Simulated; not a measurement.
# The g tensor of MnH4Cl2O2, calculated

What g values does MnH4Cl2O2 have, along which axes, and how far do they hang on the level of theory?

Calculated with an electronic-structure code; DFT, PBE+U, plane-wave PAW, PAW set soft_2, collinear spin, scalar-relativistic.

## 1. The structure

It takes space group C2/m (No. 12, monoclinic). The conventional cell has a = 7.409 Å, b = 8.800 Å, c = 3.691 Å, α = 90.00°, β = 98.67°, γ = 90.00°. Mn has 2 O at 2.15 Å and 4 Cl at 2.52 to 2.59 Å nearest. Cl has 2 H at 2.40 Å and 2 Mn at 2.52 to 2.59 Å nearest. O has 2 H at 0.86 Å and 1 Mn at 2.15 Å nearest. H has 1 O at 0.86 Å nearest. Farther neighbours and most contacts between anions are not listed.

The structure is an entry of the Crystallography Open Database.

The primitive cell that is run holds one Mn ion, whose images are parallel to it.

## 2. Spin density and spin-orbit coupling

One collinear run gives the spin density, also at the nuclei; a second pass then couples the two spin channels by spin-orbit coupling for several directions of the moment, which gives orbital moments and direction energies. U = 4 eV on Mn is meant to offset the tendency of semilocal functionals to spread the spin.

input.yaml

```yaml
crystal:
  lattice:
    - [3.7045, -4.4, 0.0]
    - [3.7045, 4.4, 0.0]
    - [-0.5563932448, 0.0, 3.6488227632]
  atoms:
    - { symbol: Mn, position: [0.0, 0.0, 0.0], spin: 5.0 }
    - { symbol: Cl, position: [0.75911, 0.75911, 0.4415] }
    - { symbol: Cl, position: [0.24089, 0.24089, 0.5585] }
    - { symbol: O, position: [0.24432, 0.75568, 0.0] }
    - { symbol: O, position: [0.75568, 0.24432, 0.0] }
    - { symbol: H, position: [0.3894, 0.7832, 0.098] }
    - { symbol: H, position: [0.2168, 0.6106, 0.902] }
    - { symbol: H, position: [0.6106, 0.2168, 0.902] }
    - { symbol: H, position: [0.7832, 0.3894, 0.098] }
magnetization:
  spin_polarized: true
kpoints:
  mp_grid: { grid: [3, 3, 5] }
scf:
  lower_state_search: "off"
  occupations: { method: fermi_dirac, width: 0.01 }
hamiltonian:
  xc: pbe
  hubbard: [{ species: Mn, l: d, u_eff: 4 }]
output:
  efg:
    contact_densities: true
    quadrupole_moments_barn: { Mn: 0.33, Cl: -0.08112, O: -0.02558, H: 0.00285783 }
  forces: true
  eigenstates:
    nscf_kmesh: { grid: [3, 3, 5] }
    top_band: c61
    magnetocrystalline_anisotropy:
      directions:
# [... lines on directions and stored grids left out ...]
```

On the command line:

```
$ dft run input.yaml --threads 2 --pin off --max-ram 5120MiB --backend cpu --events-out ev --progress --plain --runs-dir out
```

Numbers of over 12 decimals in the logs are rounded to 6 here.

Output:

```text
[...]
Engine: dft, x86_64-unknown-linux-gnu
Pseudopotentials: kind: paw
Pseudopotential: Mn, paw, valence charge 15, recommended cutoff 420 eV (normal), Mn.paw
Pseudopotential: Cl, paw, valence charge 7, recommended cutoff 420 eV (normal), Cl.paw
Pseudopotential: O, paw, valence charge 6, recommended cutoff 420 eV (normal), O.paw
Pseudopotential: H, paw, valence charge 1, recommended cutoff 420 eV (normal), H.paw
Functional definition: PBE
  parameter kappa = 0.804
  parameter beta = 0.066725
  exchange = pbe_x(kappa = kappa, mu = beta*pi^2/3)
  correlation = pbe_c(beta = beta)
Crystal: 9 atoms, lattice volume = 118.950 Å³
Basis set: ecut = 420 eV, 2311 PW (Γ), exchange–correlation on 80×80×50 points (8 copies of the dense FFT grid, shifted against one another)
Bands: 34, of which v1, the nominal top of the filled ones, is band 23 counted from 1 (22 counted from 0)
Symmetry: 4 space group operations
Space group: C2/m (ITA 12), of the structure as read, at distance tolerance 4.9e-5 Å
Magnetic group: BNS 12.58 (UNI 65), of the structure as read, at distance tolerance 4.9e-5 Å
k-points: 16 of 45
Non-local potential: Mn, projectors of the file, l = 0: 3, l = 1: 2, l = 2: 3, l = 3: 1
Non-local potential: Cl, projectors of the file, l = 0: 2, l = 1: 2, l = 2: 2
Non-local potential: O, projectors of the file, l = 0: 2, l = 1: 2, l = 2: 1
Non-local potential: H, projectors of the file, l = 0: 2, l = 1: 1
PAW form: soft (Blöchl's): semilocal exchange-correlation on the pseudo side does not see the compensation charge
PAW one-centre angular grid: Mn, 590 points (default); XC on 64 Gauss nodes
PAW one-centre angular grid: Cl, 110 points (default); XC on 64 Gauss nodes
PAW one-centre angular grid: O, 110 points (default); XC on 64 Gauss nodes
PAW one-centre angular grid: H, 110 points (default); XC on 64 Gauss nodes
Initial density: superposition of atomic densities (chi_scale 0.1, normalization cell, long waves kept (reshape's long-wave potential 0.17 eV rms))
Starting moments: Σ|m| = 5 μB on 1 of 9 sites
Initial wavefunctions: pseudopotential atomic-orbital guess
Functional: x = pbe(κ = 0.804, μ = 0.219515), c = pbe(β = 0.066725)
SCF iter   1: F=—  HF=-7275.937377 eV  |F-HF|=—  |Δ(HF+E_count)|=         —  Δρ=3.63e-1 (↑9.42e-2 ↓3.63e-1)  dr2=3.09e2  dr2_m=2.32e1  M=0.285 μB ∫|m|=0.542 μB  β_m=0.30  ethr=3.10e-3  ⟨swp⟩=6.3  Hψ=5199  notcnv=0  defer=1
preconditioner: auto → Kerker (q_TF=auto, 2.320 Å⁻¹)  [metal: Δε(μ)=0.019 eV  Ē_g=13.598 eV  σ=0.010 eV  W_gap=0.44  n_scr=32 (ndim 8)  ℏωp=19.6 eV  f_vac=0.019  D(μ)=8.35/eV (n_scr^D=84)]
spin=Collinear: Kerker preconditioning applied to the charge; magnetization (m = ρ↑ − ρ↓) channel mixes plain (no charge-response kernel on spin).
SCF iter   2: F=—  HF=-7262.060346 eV  |F-HF|=—  |Δ(HF+E_count)|=    1.39e1  Δρ=7.00e-2 (↑7.00e-2 ↓5.22e-2)  dr2=1.20e1  dr2_m=1.50e-1  M=5.000 μB ∫|m|=5.001 μB  β_m=0.30  ethr=3.10e-3  ⟨swp⟩=4.8  Hψ=3465  notcnv=0  defer=146
preconditioner: auto → Resta (q_TF=auto, 2.320 Å⁻¹)  ε∞=3.1  [insulator: Δε(μ)=3.049 eV  Ē_g=13.654 eV  σ=0.010 eV  W_gap=1.00  n_scr=32 (ndim 8)  ℏωp=19.6 eV  f_vac=0.000  D(μ)=0.00/eV (n_scr^D=0)  ε∞_Penn≈3.1]
spin=Collinear: Resta preconditioning applied to the charge; magnetization (m = ρ↑ − ρ↓) channel mixes plain (no charge-response kernel on spin).
SCF iter   3: F=—  HF=-7259.051840 eV  |F-HF|=—  |Δ(HF+E_count)|=    3.01e0  Δρ=3.50e-2 (↑3.33e-2 ↓3.50e-2)  dr2=4.11e0  dr2_m=3.09e-2  M=5.000 μB ∫|m|=5.001 μB  β_m=0.30  ethr=3.10e-3  ⟨swp⟩=3.4  Hψ=2389  notcnv=0  defer=179
Mixer restart at iter 3: flushing history
spin-set hold released at iteration 3 (the charge has settled, or the pull on large starting moments outlasts its swing): the magnetisation degrees of freedom join the quasi-Newton model from the next iteration; the mixer history was flushed
SCF iter   4: F=—  HF=-7258.233679 eV  |F-HF|=—  |Δ(HF+E_count)|=   8.18e-1  Δρ=2.19e-2 (↑1.58e-2 ↓2.19e-2)  dr2=1.30e0  dr2_m=6.10e-2  M=5.000 μB ∫|m|=5.002 μB  β_m=0.45  ethr=3.10e-3  ⟨swp⟩=2.7  Hψ=2257  notcnv=0  defer=193
SCF iter   5: F=—  HF=-7258.205556 eV  |F-HF|=—  |Δ(HF+E_count)|=   2.81e-2  Δρ=8.21e-3 (↑6.65e-3 ↓8.21e-3)  dr2=1.66e-1  dr2_m=2.00e-2  M=5.000 μB ∫|m|=5.004 μB  β_m=0.64  ethr=2.89e-3  ⟨swp⟩=2.9  Hψ=1686  notcnv=0  defer=193
SCF iter   6: F=—  HF=-7258.266476 eV  |F-HF|=—  |Δ(HF+E_count)|=   6.09e-2  Δρ=1.19e-3 (↑1.19e-3 ↓1.18e-3)  dr2=6.51e-3  dr2_m=1.02e-4  M=5.000 μB ∫|m|=5.006 μB  β_m=0.76  ethr=3.68e-4  ⟨swp⟩=2.8  Hψ=2019  notcnv=0  defer=182
SCF iter   7: F=—  HF=-7258.271429 eV  |F-HF|=—  |Δ(HF+E_count)|=   4.95e-3  Δρ=5.26e-4 (↑5.26e-4 ↓5.12e-4)  dr2=1.00e-3  dr2_m=5.50e-6  M=5.000 μB ∫|m|=5.006 μB  β_m=0.78  ethr=1.45e-5  ⟨swp⟩=3.1  Hψ=1785  notcnv=0  defer=182
SCF iter   8: F=—  HF=-7258.272038 eV  |F-HF|=—  |Δ(HF+E_count)|=   6.09e-4  Δρ=2.92e-4 (↑2.92e-4 ↓2.61e-4)  dr2=2.79e-4  dr2_m=1.82e-6  M=5.000 μB ∫|m|=5.006 μB  β_m=0.77  ethr=2.22e-6  ⟨swp⟩=2.9  Hψ=1931  notcnv=0  defer=182
SCF iter   9: F=—  HF=-7258.272182 eV  |F-HF|=—  |Δ(HF+E_count)|=   1.44e-4  Δρ=1.03e-4 (↑1.03e-4 ↓7.87e-5)  dr2=3.89e-5  dr2_m=4.37e-7  M=5.000 μB ∫|m|=5.006 μB  β_m=0.87  ethr=6.20e-7  ⟨swp⟩=2.0  Hψ=1620  notcnv=0  defer=182
SCF iter  10: F=—  HF=-7258.272225 eV  |F-HF|=—  |Δ(HF+E_count)|=   4.37e-5  Δρ=3.16e-5 (↑3.16e-5 ↓2.07e-5)  dr2=2.49e-6  dr2_m=7.26e-8  M=5.000 μB ∫|m|=5.006 μB  β_m=0.94  ethr=8.65e-8  ⟨swp⟩=2.0  Hψ=1647  notcnv=0  defer=182
iter 11 met the thresholds in force, and the SCF goes on: an eigenvalue changes by 0.09 meV, over its tolerance of 0.06 meV (output.eigenvalues, Limitations)
SCF iter  11: F=-7258.272228 eV  HF=-7258.272228 eV  |F-HF|=3.87e-8  |Δ(HF+E_count)|=   2.46e-6  Δρ=5.30e-6 (↑5.30e-6 ↓2.92e-6)  dr2=5.13e-8  dr2_m=5.58e-9  M=5.000 μB ∫|m|=5.006 μB  β_m=0.97  ethr=2.22e-10  ⟨swp⟩=15.7  Hψ=9783  notcnv=0
SCF iter  12: F=-7258.272228 eV  HF=-7258.272228 eV  |F-HF|=6.08e-10  |Δ(HF+E_count)|=   5.47e-8  Δρ=8.50e-7 (↑8.50e-7 ↓6.00e-7)  dr2=2.39e-9  dr2_m=8.57e-11  M=5.000 μB ∫|m|=5.006 μB  ethr=1.14e-10  ⟨swp⟩=7.4  Hψ=6518  notcnv=0
SCF 1 converged in 12 iterations: F = -7258.272228 eV  dr2 = 2.39e-9
  greatest PAW one-centre occupation: 1.004 electrons in one spin orbital (limit 2), on the Mn atom at site 0 (counted from 0), in its partial waves of l = 1
NSCF: frozen V_eff on 16 k-points
Magnetocrystalline anisotropy: 0 of 16 k-points coupled
Magnetocrystalline anisotropy: 16 of 16 k-points coupled
SCF converged after 12 iterations
an eigenvalue changed by more than its tolerance at an iteration that met the thresholds in force, so the SCF went on 1 time: the last check found none over its tolerance
Magnetization: 5.0000 μB (25.0000 up, 20.0000 down)
Absolute magnetization: 5.0063 μB (∫|ρ↑−ρ↓|, with the PAW one-centre terms)
Spin contamination: 0.0057 ħ² per cell (⟨S²⟩ above its minimum at these occupations)
Per-site moments (μB) at R_I (Å): [(4.218885, 0.8868816), (0.041470, 0.989972), (0.041470, 0.989972), (0.00683349, 0.354246), (0.00683349, 0.354246), (0.000737313, 0.354246), (0.000737313, 0.354246), (0.000737313, 0.354246), (0.000737313, 0.354246)]
Free energy (F): -7258.272228 eV
Harris-Foulkes:  -7258.272228 eV  (|F-HF|=6.08e-10)
Internal energy: -7258.272228 eV  (E = F + TS)
E sigma→0 (E₀):  -7258.272228 eV
Fermi energy:    4.146234 eV
[...]
--- Forces (eV/Å), atoms counted from 1 ---
  atom   1  Mn     0.00000000     0.00000000     0.00000000
  atom   2  Cl    -0.11270283     0.00000000    -0.14588540
  atom   3  Cl     0.11270283    -0.00000000     0.14588540
  atom   4  O      0.00000000     8.98333465    -0.00000000
  atom   5  O      0.00000000    -8.98333465     0.00000000
  atom   6  H      5.74852922    -4.65647415     3.70583377
  atom   7  H     -5.74852922    -4.65647415    -3.70583377
  atom   8  H     -5.74852922     4.65647415    -3.70583377
  atom   9  H      5.74852922     4.65647415     3.70583377
  max |Σ_I F_I| component: 8.88e-16 eV/Å
--- PAW observables at the nuclei: V_zz in 10²¹ V/m², potentials from the cell's mean, atoms counted from 1 ---
  atom   1  Mn V_zz =    -2.222920   η = 0.8875   by run symmetry: allowed   C_q = -17.7375 MHz
            electrostatic potential = -3022.159244 V   contact ρ = 87777.856990 e/Å³   contact ρ_s (e/Å³): all electrons -4.281045, valence +5.457858
  atom   2  Cl V_zz =    -5.231252   η = 0.7355   by run symmetry: allowed   C_q = +10.2610 MHz
            electrostatic potential = -1772.585259 V   contact ρ = 24094.125876 e/Å³   contact ρ_s (e/Å³): all electrons +0.726440, valence +0.736367
  atom   3  Cl V_zz =    -5.231252   η = 0.7355   by run symmetry: allowed   C_q = +10.2610 MHz
            electrostatic potential = -1772.585259 V   contact ρ = 24094.125876 e/Å³   contact ρ_s (e/Å³): all electrons +0.726440, valence +0.736367
  atom   4  O  V_zz =   -14.324980   η = 0.6216   by run symmetry: allowed   C_q = +8.8603 MHz
            electrostatic potential = -616.707503 V   contact ρ = 2152.681814 e/Å³   contact ρ_s (e/Å³): all electrons +0.458641, valence +0.474702
  atom   5  O  V_zz =   -14.324980   η = 0.6216   by run symmetry: allowed   C_q = +8.8603 MHz
            electrostatic potential = -616.707503 V   contact ρ = 2152.681814 e/Å³   contact ρ_s (e/Å³): all electrons +0.458641, valence +0.474702
[...]
atom   9  H  V_zz =    +8.999819   η = 0.0896   by run symmetry: allowed   C_q = +0.6219 MHz
            electrostatic potential = -34.881470 V   contact ρ = 3.849387 e/Å³   contact ρ_s (e/Å³): all electrons +0.007561, valence +0.007497
--- Band table (eV; the first three rows and the last of 32) ---
[...]
Occupation matrices written to <dir>
```

Wall time 1.7 min (2 threads of Intel Xeon Platinum 8259CL at 2.50GHz (Skylake/Cascade Lake), shared host); peak memory 0.62 GiB.

The cell carries 5.00 μB, S = 5/2 on each ion. Mn (atom 1) has 2 O + 4 Cl at 2.15 to 2.59 Å round it and 4.22 μB in its sphere.

The spin-orbit pass, by direction of the magnetisation (its table summed over the atoms):

```csv
direction,energy (meV),orbital moment (μB),on atom 1 (μB)
[1 0 0],0.0000,0.0002,0.0001
[0 1 0],-0.0982,0.0006,0.0007
[0 0 1],0.0147,-0.0001,-0.0002
[1 1 0],-0.0492,0.0004,0.0004
[1 0 1],-0.0022,0.0001,-0.0001
[0 1 1],-0.0418,0.0002,0.0003
[1 1 1],-0.0342,0.0003,0.0002
```

With g(n) = 2.0023 + L(n)/S, L and S summed over the cell's ions (S = 5/2), fitted to a symmetric tensor and averaged over the point group, the principal values are:

```csv
g,axis x,axis y,axis z
2.0023,-0.14,0.00,0.99
2.0024,0.99,0.00,0.14
2.0025,0.00,1.00,0.00
```

The direction energies per ion, fitted to a tensor and divided by S(S − 1/2), give D = -0.17 cm⁻¹ (-5.11 GHz), E = -583 MHz.

Contact couplings, A_iso = (4μ₀/3h) μB g_N μN ρ_s(0)/2S, with the ion's S:

```csv
atom,nucleus,atoms with this value,A_iso (MHz)
1,⁵⁵Mn,1,-140.1
2,³⁵Cl,2,9.4
4,¹⁷O,2,-8.2
6,¹H,4,1.0
```

The ion's own value rests on core polarisation and comes out too small in this program at this level.

## 3. Cost against result

No level is known beforehand to be right for these quantities, so the functional, U, numerical settings and the positions are varied. All functionals run on PAW datasets made for PBE.

Times are on 2 threads of Intel Xeon Platinum 8259CL at 2.50GHz (Skylake/Cascade Lake), shared host.

```csv
run,mesh,time,moment (μB),g₁,g₂,g₃,D (MHz),A_iso ⁵⁵Mn (MHz),A_iso ³⁵Cl (MHz)
PBE+U Mn 4 eV,3×3×5,1.7 min,5.00,2.0023,2.0024,2.0025,-5107,-140.1,9.4
PBE,3×3×5,97 s,5.00,2.0030,2.0033,2.0038,-7237,-138.9,11.6
LDA,3×3×5,31 s,5.00,2.0032,2.0036,2.0042,-8150,-127.6,10.8
PBE+U Mn 6 eV,3×3×5,83 s,5.00,2.0020,2.0021,2.0021,-4344,-139.8,8.5
"PBE+U Mn 4 eV, relaxed positions",3×3×5,83 s,5.00,2.0022,2.0024,2.0025,-4761,-138.9,9.2
"PBE+U Mn 4 eV, 50 % more empty bands",3×3×5,1.9 min,5.00,2.0023,2.0024,2.0026,-5160,-140.1,9.4
```

## 4. What goes wrong with a bad setting

One setting is now spoilt on purpose, to see whether the program objects and how far the results move.

input.yaml, as its differences from that of step 2:

```diff
@@ -22,2 +22,3 @@
   occupations: { method: fermi_dirac, width: 0.01 }
+  max_iter: 5
 hamiltonian:
```

Output:

```text
[...]
[... 11 set-up lines as in the run before ...]
Crystal: 9 atoms, lattice volume = 118.950 Å³
Basis set: ecut = 420 eV, 2311 PW (Γ), exchange–correlation on 80×80×50 points (8 copies of the dense FFT grid, shifted against one another)
Bands: 34, of which v1, the nominal top of the filled ones, is band 23 counted from 1 (22 counted from 0)
[... 2 set-up lines as in the run before ...]
[...]
spin-set hold released at iteration 3 (the charge has settled, or the pull on large starting moments outlasts its swing): the magnetisation degrees of freedom join the quasi-Newton model from the next iteration; the mixer history was flushed
SCF iter   4: F=—  HF=-7258.230073 eV  |F-HF|=—  |Δ(HF+E_count)|=   8.17e-1  Δρ=2.18e-2 (↑1.58e-2 ↓2.18e-2)  dr2=1.30e0  dr2_m=6.04e-2  M=5.000 μB ∫|m|=5.002 μB  β_m=0.45  ethr=3.10e-3  ⟨swp⟩=7.1  Hψ=8962  notcnv=0
SCF iter   5: F=—  HF=-7258.203119 eV  |F-HF|=—  |Δ(HF+E_count)|=   2.70e-2  Δρ=8.20e-3 (↑6.57e-3 ↓8.20e-3)  dr2=1.66e-1  dr2_m=2.06e-2  M=5.000 μB ∫|m|=5.004 μB  β_m=0.64  ethr=2.90e-3  ⟨swp⟩=7.2  Hψ=8574  notcnv=0
Occupation matrices written to <dir>
Error: did not converge after 5 iterations: dr2 = 1.66e-1 (threshold 1.00e-7), under the density mixer `msr1`, which `scf.mixing.algorithm: auto` chose by the deck's other keys (type `scf.mixing.algorithm: msr1` to keep it); raise `scf.max_iter`, which need not help a stalled SCF, or adjust the mixing (`scf.mixing`) or, under a smearing, its width (`scf.occupations.width`, in either direction: another width is another result); this SCF holds its density and magnetisation to the symmetry operations that it keeps, and cannot end on a state that breaks one of them: if the state sought breaks one, re-run with `crystal.symmetry.detect: [rest of the remark cut]
```

Wall time 10 s (2 threads); peak memory 0.51 GiB.

The SCF did not converge, so its numbers describe nothing. The fault: the SCF is cut off. The fix: allow the SCF enough cycles.

## 5. Results

* spin: S = 5/2 on Mn (as for Mn²⁺ high-spin d⁵), 2 O + 4 Cl at 2.15 to 2.59 Å
* g: 2.0023, 2.0024, 2.0025
* D: -0.17 cm⁻¹ (-5.11 GHz)
* E: -583 MHz
* A_iso on Mn, atom 1: -140.1 MHz (⁵⁵Mn)
* A_iso on Cl, atom 2: 9.4 MHz (³⁵Cl)
* A_iso on O, atom 4: -8.2 MHz (¹⁷O)
* A_iso on H, atom 6: 1.0 MHz (¹H)

**Reading.** As a paramagnet of local spins, MnH4Cl2O2 has S = 5/2 on each ion and g = 2.0023, 2.0024, 2.0025, with D = -0.17 cm⁻¹ (-5.11 GHz) (PBE+U Mn 4 eV); the run puts the contact coupling on Mn at -140 MHz. The shift from the free-electron value is small, as for a half-filled shell without orbital momentum. D < 0: the spin prefers the main axis. The mean g shift is +0.001 at U = 0 eV, +0.000 at U = 4 eV and -0.000 at U = 6 eV. The run with 50 % more empty bands moves g by less than 0.0001. Over the levels the principal g values move by up to 0.0020. Over the levels whose D holds up it spans -0.272 cm⁻¹ (-8.15 GHz) to -0.145 cm⁻¹ (-4.34 GHz). Relaxing the positions moves the mean g by -0.0001 and D from -5107 to -4761 MHz. Forces of up to 9.0 eV/Å remain on the given positions, so the site's shape, and with it g and the couplings, may be off. Orbital moments are counted in the atomic spheres alone. The contact coupling of a d ion comes from core polarisation, which the runs underestimate, at times by more than half, by the functional and perhaps by the program's treatment of the core; the orbital part of the hyperfine coupling isn't included. The parallel pattern is a device, not a claim about the crystal's order. In it the couplings also hold the fields sent by neighbouring ions, which cancel in part in other patterns, so they aren't those of a dilute ion. In a concentrated magnet the direction energies also hold anisotropic exchange, and the dipolar anisotropy, which can be as large as this, is left out, so the crystal's easy axis can differ.

[Logs are printed without paths, hosts, clocks, repeated set-up lines and the standing remarks that a program may print on its own settings, such as how far it seeks lower states.]

[Hosts, paths, dates, database ids (printed as entryN), source tags and the programs' standing remarks are cut or masked in the printed files.]

[A later check with an all-electron program, on Mn²⁺ in one crystal, gave about the same coupling, so for Mn the shortfall against experiment is probably not the program's treatment of the core; other ions were not checked so.]
